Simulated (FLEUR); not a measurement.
# Moment of antiferromagnetic body-centred cubic iron from a Landau expansion in the site moment

Spin models of iron are often fitted to energy differences between magnetic orders, on the assumption that each atom keeps its moment when its neighbours are reversed. In an itinerant magnet the moment itself responds. We ask how large it is in the antiferromagnetic state with q = (1/2,1/2,1/2) in the reciprocal basis of the primitive cell, where every nearest neighbour is antiparallel, given the ferromagnetic moment and the energies of both states, and how far the on-site and intersite energies can be told apart.

## From pair terms to one variable

Let atom i carry a collinear moment m_i. We keep the on-site energy to fourth order and the coupling between atoms to second order:

E_total = Σ_i (a m_i² + b m_i⁴) − ½ Σ_(i≠j) K_ij m_i m_j

The energy is counted from the unpolarised state, and b > 0. In either order all moments have the same size, m_i = s_i m with s_i = ±1, and the product s_i s_j depends only on the separation R. Calling that product s_X(R) for order X, we have per atom

E_X(m) = (a − j_X) m² + b m⁴, with j_X = ½ Σ_(R≠0) K_R s_X(R)

Three approximations have entered: the series stops at m⁴, the couplings K_R are the same in both orders, and one number m describes the polarisation.

With a_X = a − j_X < 0, the stationary point follows from

dE_X/dm = 2a_X m + 4b m³ = 0

m_X² = −a_X/(2b)

The second derivative there is −4a_X, which is positive, so this is a minimum. Its energy is

E_X = −a_X²/(2b) + a_X²/(4b) = −a_X²/(4b) = −b m_X⁴

Since b is common to both orders,

m_A/m_F = (E_A/E_F)^(1/4)

Completing the square in the antiferromagnetic energy gives

E_A(m) = b (m² − m_A²)² − b m_A⁴

If the moment were held at m_F, the on-site terms would cancel between the two orders, leaving the purely intersite difference

ΔE_rigid = (a_A − a_F) m_F²

Letting the moment relax from m_F to m_A then lowers the antiferromagnetic state by

E_relax = b (m_A² − m_F²)²

## Numbers for iron

The inputs are computed values for collinear states at the measured cell, which was not relaxed. Starting structures of one or more of the runs came from the Crystallography Open Database.

| quantity | symbol | value | unit | origin |
| --- | --- | --- | --- | --- |
| energy of the ferromagnetic state less the unpolarised one, per Fe atom | E_F | −534.1 | meV | computed [1] |
| the same for the antiferromagnetic state | E_A | −87.97 | meV | computed [1] |
| Fe site moment, ferromagnetic state | m_F | 2.268 | μB | computed [1] |

[1] Computed: FLEUR, PBEsol, smearing 0.05 eV, collinear, self-consistent; cells on matched meshes.

The ferromagnetic state fixes the quartic coefficient:

b = −E_F/m_F⁴ = 534.1 meV / (2.268 μB)⁴ = 20.19 meV/μB⁴

The quadratic coefficient follows from a_F = −2b m_F² = 2E_F/m_F²:

a_F = 2 × (−534.1 meV) / (2.268 μB)² = −207.7 meV/μB²

The ratio of the energies gives the other moment:

E_A/E_F = (−87.97 meV) / (−534.1 meV) = 0.1647

m_A = 2.268 μB × 0.1647^(1/4) = 1.445 μB

δm = 1.445 μB − 2.268 μB = −0.823 μB

The quadratic coefficient for the antiferromagnetic order is

a_A = −2b m_A² = −2 × 20.19 meV/μB⁴ × (1.445 μB)² = −84.31 meV/μB²

The rigid-moment difference and the relaxation energy, per atom, are

ΔE_rigid = (−84.31 + 207.7) meV/μB² × (2.268 μB)² = 635 meV

E_relax = 20.19 meV/μB⁴ × [(1.445 μB)² − (2.268 μB)²]² = 189 meV

Their difference, 446 meV, returns E_A − E_F, as it must. Compared with the energy of forming the ferromagnetic state, the cost of changing the order is

η = |E_A − E_F|/|E_F| = |−87.97 + 534.1| / 534.1 = 0.84

For a localised moment η would be small. Here the order supplies most of the energy gained by polarising.

## What two orders can separate

Let j_same collect the pairs that are parallel in both orders, and j_opp those that become antiparallel in the antiferromagnet. Then j_F = j_same + j_opp and j_A = j_same − j_opp, so

a_A − a_F = 2 j_opp

a_A + a_F = 2 (a − j_same)

This gives j_opp ≈ 60 meV/μB² and a − j_same ≈ −150 meV/μB². The coupling between the two sublattices is thus separated from the rest, but the on-site a remains tied to the coupling within each sublattice. A further magnetic order would be needed to divide them.

| step | symbol | value | unit |
| --- | --- | --- | --- |
| quartic coefficient | b | 20.19 | meV/μB⁴ |
| quadratic coefficient, ferromagnetic order | a_F | −207.7 | meV/μB² |
| ratio of energies | E_A/E_F | 0.1647 | – |
| predicted moment of the antiferromagnetic state | m_A | 1.445 | μB |
| predicted change of the moment | δm | −0.823 | μB |
| quadratic coefficient, antiferromagnetic order | a_A | −84.31 | meV/μB² |
| energy difference at the rigid ferromagnetic moment | ΔE_rigid | 635 | meV |
| gain from relaxing the size | E_relax | 189 | meV |
| order energy over formation energy, small for a localised moment | η | 0.84 | – |

## Against the self-consistent moment

| quantity | by hand | reference | unit | hand value less reference |
| --- | --- | --- | --- | --- |
| Fe moment, antiferromagnetic state | 1.445 | 1.704 (a) | μB | −0.259 (−15.2 %) |
| change of the moment | −0.823 | −0.564 (a) | μB | −0.259 |

(a) Full calculation: FLEUR, PBEsol, k mesh 9×18×18, smearing 0.05 eV, self-consistent moment in the same sphere.

The reference is the moment from the self-consistent antiferromagnetic calculation, with the same functional and the same sphere. That calculation also supplies E_A, so the comparison tests the Landau form and not the functional. The form correctly gives the smaller moment to the higher state, but it puts that moment 15 % too low and exaggerates the reduction by nearly half.

The assumption of a common b is shown to fail. Inserting the reference moment into E_A = −b m_A⁴ requires b ≈ 10 meV/μB⁴, half the ferromagnetic value. An energy that stiffens faster than m⁴ as the moment nears saturation would have this effect. To judge its size, we replace the quartic term by c m⁶:

a_X = −3c m_X⁴, E_X = −2c m_X⁶, m_A/m_F = (E_A/E_F)^(1/6)

The predicted moment becomes about 1.7 μB, so stiffening of this kind is large enough to explain nearly all of the miss. This is an argument, not a proof: couplings that depend on the size of the moments could also make the quartic term differ between the orders. Couplings K_R that merely change with the order could not, because they enter only a_X, which drops out of E_X = −b m_X⁴.

Polarisation of the space between the spheres, which m ignores, is too small to matter here. Since m_A is proportional to m_F, it would have to raise the effective m_F by nearly a fifth, whereas in the full ferromagnetic calculation that space carries only about 2 % of the site moment, and in the opposite direction.

The split into 635 and 189 meV depends on the quartic form in the same way. Only the difference between them is fixed by the computed energies.

## The limiting input

For small changes of the inputs,

δm_A/m_A = δm_F/m_F + ¼ (δE_A/E_A − δE_F/E_F)

The limiting input is E_A, because it is the smaller energy and a given error in meV is a larger fraction of it. An error of a tenth in E_A would move m_A by only a fortieth. Removing the present miss through E_A alone would require an antiferromagnetic state about twice as deep, a shift of some 80 meV, which is far more than matched meshes should leave. In this test the quartic form therefore limits the accuracy more than any input does.

For iron at this level of theory, reversing the neighbours removes most of the polarisation energy but only about a quarter of the moment. The fourth-root law gives the direction of that change but overstates its size by nearly half; a spin model with rigid moments would miss it altogether.

Measured cost of this study's runs, whether or not they are used above (FLEUR, SCF, Fe), all on 4 MPI ranks of Arm Neoverse V2, shared host:

| level | atoms | k-mesh | wall time |
| --- | --- | --- | --- |
| PBEsol, LAPW, spin-polarised | 1 | 18×18×18 | 8 s |
| PBEsol, LAPW, spin-polarised | 2 | 9×18×18 | 49 s |
| PBEsol, LAPW | 1 | 18×18×18 | 3.6 s |
| PBEsol, LAPW, spin-orbit | 1 | 18×18×18 | 62 s |
